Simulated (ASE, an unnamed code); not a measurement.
# How settings change the result for ThTi2O6 (C2/m) (108 atoms), part 3 of 3

Aim: see how far forces, energy, pressure and gap of ThTi2O6 (C2/m) (108 atoms) move when the settings change, and what each change costs. A setting counts as converged where the r.m.s. difference of forces stays under 1 % of the r.m.s. force.

unnamed code; Kohn-Sham DFT, PBE, norm-conserving pseudopotentials, plane waves.

The cell: 12 Th, 24 Ti and 72 O. Sampling is at Γ alone, for a cell whose shortest periodic width is 9 Å. Spin–orbit coupling is left out.

So far. Step 5 (Dispersion D3(BJ)): Forces differ from the reference by 5.8 meV/Å r.m.s., 0.75 % of their size; the pressure by -3.0 GPa. Step 8 (Cutoff 1427 eV): Forces differ from the reference by 0.033 meV/Å r.m.s., 0.0043 % of their size, well within a tolerance of 1 %; the energy by -0.26 meV/atom.

### Step 10. What the reference run shows (continued)

Valence density in the ac plane at fractional y = 0.000, with atoms of Th and Ti and O within 0.2 Å of it. It is the smooth field of the valence electrons, not physical close to the nuclei.

Values in e/Å³, 13 rows by 16 columns, each cell a mean:
```
3.6 0.7 0.1 0.1 1.3 4.1 2.5 0.3 0.1 0.1 0.1 0.0 0.0 0.2 1.5 5.1
3.0 2.3 0.6 1.2 1.4 1.3 0.3 0.0 0.0 0.0 0.1 0.4 0.4 0.2 0.2 0.8
2.8 1.6 5.8 5.9 1.0 0.3 0.2 0.0 0.0 0.2 2.3 4.5 1.6 0.3 0.4 1.6
1.3 0.7 1.1 0.8 3.2 3.6 0.5 0.0 0.0 0.2 0.9 0.8 2.7 5.1 2.5 0.9
2.8 0.3 0.2 0.6 1.7 0.6 0.1 0.0 0.0 0.1 0.2 0.8 3.2 2.7 1.5 4.4
3.1 1.8 0.3 0.1 0.0 0.0 0.0 0.0 0.1 1.0 4.1 3.1 0.4 0.1 0.4 1.2
5.6 2.5 0.2 0.0 0.3 1.8 1.6 0.3 0.1 0.7 1.2 0.3 0.0 0.1 1.4 6.8
1.3 0.9 0.2 0.3 1.9 3.7 1.4 0.1 0.0 0.0 0.0 0.0 0.1 0.2 0.7 1.7
4.7 2.4 2.9 4.6 1.3 0.2 0.1 0.0 0.0 0.1 0.7 2.5 1.4 0.2 0.2 1.8
0.6 1.1 4.3 2.8 1.3 1.8 0.5 0.1 0.0 0.3 2.3 2.9 1.1 2.1 1.3 0.6
3.0 0.5 0.2 0.9 3.8 2.5 0.3 0.0 0.0 0.1 0.2 0.4 4.9 5.7 2.2 3.0
1.1 0.4 0.2 0.2 0.2 0.1 0.0 0.0 0.0 0.3 1.7 2.2 0.8 0.3 1.1 2.6
5.3 3.5 0.3 0.0 0.0 0.2 0.3 0.1 0.2 1.4 3.6 1.6 0.1 0.1 0.5 3.9
```
Columns run along a (9.8 Å), rows up along c (14.1 Å). Atoms in or near the plane, at fractional coordinates: Th at (0.00, 0.00), Ti at (0.82, 0.20), Ti at (0.18, 0.30), O at (0.30, 0.21), O at (0.70, 0.29), O at (0.97, 0.16), O at (0.03, 0.34), O at (0.66, 0.06), O at (0.34, 0.44), Th at (0.00, 0.50), Ti at (0.82, 0.70), Ti at (0.18, 0.80), O at (0.30, 0.71), O at (0.70, 0.79) and more.

Mean intrinsic-atomic-orbital charges: O -0.65, Th +1.20, Ti +1.34 e. The largest share in the top eV of filled states is O p (91 % of the projected weight), and in the lowest eV of empty states Ti d (80 % of the projected weight).

### Step 11. Distances and neighbours

Bonds and neighbours are counted at the geometry of the runs.

Density 6.08 g/cm³, 12.86 Å³ an atom.

Pair distribution functions g(r), in bins of 0.2 Å:

| r (Å) | total | O-O | O-Ti | O-Th | Ti-Ti | Ti-Th | Th-Th |
| --- | --- | --- | --- | --- | --- | --- | --- |
| 1.80 | 1.36 | 0.00 | 4.59 | 0.00 | 0.00 | 0.00 | 0.00 |
| 2.00 | 1.73 | 0.00 | 5.85 | 0.00 | 0.00 | 0.00 | 0.00 |
| 2.20 | 0.50 | 0.00 | 1.68 | 0.00 | 0.00 | 0.00 | 0.00 |
| 2.40 | 1.43 | 0.44 | 0.00 | 8.30 | 0.00 | 0.00 | 0.00 |
| 2.60 | 1.01 | 2.28 | 0.00 | 0.00 | 0.00 | 0.00 | 0.00 |
| 2.80 | 1.52 | 3.42 | 0.00 | 0.00 | 0.00 | 0.00 | 0.00 |
| 3.00 | 0.64 | 0.57 | 0.00 | 1.75 | 2.44 | 0.00 | 0.00 |
| 3.20 | 0.84 | 1.38 | 0.00 | 0.00 | 4.68 | 0.00 | 0.00 |
| 3.40 | 0.47 | 1.07 | 0.00 | 0.00 | 0.00 | 0.00 | 0.00 |
| 3.60 | 0.69 | 0.55 | 0.31 | 0.00 | 0.00 | 7.15 | 0.00 |
| 3.80 | 2.01 | 1.36 | 2.88 | 1.05 | 3.15 | 3.29 | 6.29 |
| 4.00 | 0.59 | 0.68 | 0.00 | 0.93 | 0.00 | 2.98 | 0.00 |
| 4.20 | 0.90 | 0.00 | 2.60 | 0.90 | 0.00 | 0.00 | 0.00 |
| 4.40 | 1.02 | 0.38 | 2.01 | 1.73 | 0.00 | 0.00 | 0.00 |
| 4.60 | 1.41 | 1.39 | 1.19 | 2.97 | 0.00 | 0.00 | 0.00 |
| 4.80 | 1.00 | 0.97 | 0.92 | 1.77 | 0.72 | 0.00 | 0.00 |
| 5.00 | 0.81 | 0.87 | 1.23 | 0.00 | 1.19 | 0.00 | 0.00 |
| 5.20 | 1.38 | 2.17 | 0.57 | 0.00 | 3.31 | 0.00 | 6.65 |
| 5.40 | 1.29 | 1.20 | 0.00 | 2.61 | 1.59 | 5.90 | 0.00 |
| 5.60 | 0.27 | 0.56 | 0.00 | 0.00 | 0.00 | 0.38 | 0.00 |
| 5.80 | 0.65 | 0.59 | 1.05 | 0.48 | 0.00 | 0.00 | 0.00 |
| 6.00 | 1.28 | 1.52 | 1.18 | 1.57 | 0.57 | 0.00 | 0.00 |
| 6.20 | 0.95 | 0.84 | 0.88 | 0.91 | 1.23 | 2.38 | 0.00 |
| 6.40 | 0.97 | 0.99 | 1.55 | 0.00 | 0.00 | 1.47 | 0.00 |
| 6.60 | 1.19 | 1.10 | 1.08 | 0.69 | 2.10 | 2.31 | 4.20 |
| 6.80 | 0.76 | 0.77 | 0.67 | 1.33 | 0.00 | 0.47 | 0.00 |
| 7.00 | 1.07 | 0.94 | 1.62 | 0.67 | 0.93 | 0.00 | 1.86 |
| 7.20 | 1.12 | 0.32 | 1.48 | 2.92 | 1.34 | 0.90 | 0.00 |

Bonds by pair of elements; cutoffs follow the first minimum of g(r), held within bounds set by covalent radii, and pairs that aren't listed don't count as bonded:

| pair A-B | cutoff (Å) | bonds | mean length (Å) | spread (Å) | shortest (Å) | B about A | A about B |
| --- | --- | --- | --- | --- | --- | --- | --- |
| O-Ti | 2.64 | 144 | 1.97 | 0.127 | 1.81 | 2 | 6 |
| O-Th | 3.18 | 96 | 2.51 | 0.264 | 2.31 | 1.33 | 8 |

How many atoms have how many bonded neighbours:

| element | mean | 3 | 4 | 6 | 8 |
| --- | --- | --- | --- | --- | --- |
| O | 3.33 | 48 | 24 | 0 | 0 |
| Th | 8 | 0 | 0 | 0 | 12 |
| Ti | 6 | 0 | 0 | 24 | 0 |

For some of the pairs, g(r) has its first main peak near 2.70 Å (O-O), 1.88 Å (O-Ti), 2.35 Å (O-Th), 3.12 Å (Ti-Ti), 3.62 Å (Ti-Th) and 3.82 Å (Th-Th). With the cutoffs above, 67 % of O atoms have 3, all Th atoms have 8 and all Ti atoms have 6 bonded neighbours.

Local excerpt of 15 atoms (numbers count through the whole input) about O101, picked at random; x, y, z are measured from there.

| atom | x | y | z | distance (Å) | bonds | intrinsic-atomic-orbital charge (e) | Fx | Fy | Fz (eV/Å) |
| --- | --- | --- | --- | --- | --- | --- | --- | --- | --- |
| O101 | 0.00 | 0.00 | 0.00 | 0.00 | 3 | -0.63 | 1.35 | -0.01 | -1.52 |
| Ti93 | -1.76 | 0.00 | 0.47 | 1.82 | 6 | 1.34 | 0.55 | 0.08 | 0.45 |
| Ti94 | 1.02 | 0.02 | 1.76 | 2.03 | 6 | 1.34 | -0.71 | -0.41 | -0.56 |
| O102 | -0.75 | 0.02 | 2.23 | 2.36 | 3 | -0.62 | -1.04 | 0.01 | 1.62 |
| Th91 | 1.33 | -0.01 | -1.97 | 2.37 | 8 | 1.20 | 0.00 | 0.72 | 0.00 |
| O105 | -2.41 | 0.01 | -1.26 | 2.72 | 3 | -0.57 | -0.75 | -0.17 | -0.90 |
| O98 | 1.30 | 1.92 | 1.65 | 2.85 | 4 | -0.73 | 1.36 | 0.00 | -0.08 |
| O62 | 1.30 | -1.92 | 1.66 | 2.85 | 4 | -0.74 | 1.34 | 0.49 | -0.19 |
| O61 | -2.05 | -1.91 | 0.57 | 2.86 | 4 | -0.74 | -1.36 | -0.15 | 0.15 |
| O97 | -2.06 | 1.92 | 0.56 | 2.87 | 4 | -0.74 | -1.25 | 0.02 | 0.28 |
| O99 | 2.84 | 0.01 | 0.57 | 2.90 | 4 | -0.73 | -1.32 | 0.18 | 0.20 |
| O54 | 0.14 | -1.87 | -2.68 | 3.27 | 3 | -0.56 | 0.98 | -0.28 | 1.40 |
| O90 | 0.15 | 1.93 | -2.69 | 3.32 | 3 | -0.58 | 0.84 | -0.19 | 0.92 |
| O71 | 2.50 | -1.90 | -1.24 | 3.38 | 3 | -0.57 | -0.96 | -0.08 | -1.32 |
| O107 | 2.49 | 1.93 | -1.25 | 3.39 | 3 | -0.57 | -0.83 | -0.19 | -0.80 |

The column of bonds counts only the pairs O-Ti within 2.64 Å, O-Th within 3.18 Å; other neighbours, such as metal atoms beside each other in a compound, aren't counted, and periodic images can show an atom twice.

### Step 12. Results

* free energy per atom: -1185.2601 eV/atom
* density: 6.08 g/cm³
* pressure: 4.086 GPa
* r.m.s. force component: 0.7668 eV/Å
* gap (highest filled to lowest empty level): 3.26 eV
* wall time of the 5 DFT runs: 6.3 min

**Reading.** Tightening the reference moves its forces by 0.0043 % with a cutoff of 1427 eV, within the tolerance. No finished run tests a denser k-mesh on its own, so convergence there is open. Of the other numerical variants, cutoff 913 eV (0.78 %) stays within 1 % of the reference; cutoff 685 eV (11 %) lies over 1 %. The change to dispersion D3(BJ) moves the forces by 5.8 meV/Å r.m.s. (0.75 %).

Filled and empty levels are parted by 3.26 eV at Γ alone; the mesh holds the band edges only if they fold onto it, so the gap at this level can be narrower or closed. With the cutoffs above, 67 % of O atoms have 3, all Th atoms have 8 and all Ti atoms have 6 bonded neighbours.

Caveats: The geometry starts from published positions, was displaced at random and isn't relaxed at this level: its force components are 0.77 eV/Å r.m.s. The stress is far from hydrostatic: its diagonal is 1.3, 4.6, 6.4 GPa, compression counted positive. The pressure of 4.1 GPa belongs to a cell and atoms that aren't relaxed at this level.

Wall times in the study that this comes from, which may hold more runs than are used here (ThTi2O6, 108 atoms), on shared hosts:

| program | run | level | k-mesh | cutoff | hardware | wall time |
| --- | --- | --- | --- | --- | --- | --- |
| ASE | building the cell | – | – | – | 1 thread of Intel Xeon at 2.80GHz (Skylake/Cascade Lake) | 0.73 s |
| unnamed code | SCF and DOS | PBE | 1×1×1 | 1142.9 eV | 4 threads of AMD EPYC 9R14 (Zen 4) | 2.1 min |
| unnamed code | SCF | PBE | 1×1×1 | 685 eV | 4 threads of AMD EPYC 9R14 (Zen 4) | 33 s |
| unnamed code | SCF | PBE | 1×1×1 | 913 eV | 4 threads of AMD EPYC 9R14 (Zen 4) | 50 s |
| unnamed code | SCF | PBE+D3(BJ) | 1×1×1 | 1142.9 eV | 4 threads of AMD EPYC 9R14 (Zen 4) | 73 s |
| unnamed code | SCF | PBE | 1×1×1 | 1427 eV | 4 threads of AMD EPYC 9R14 (Zen 4) | 98 s |

[Logs are printed without paths, hosts, clocks, repeated set-up lines and the standing remarks that a program may print on its own settings, such as how far it seeks lower states.]

[Hosts, paths, dates, database ids (printed as entryN), source tags and the programs' standing remarks are cut or masked in the printed files.]
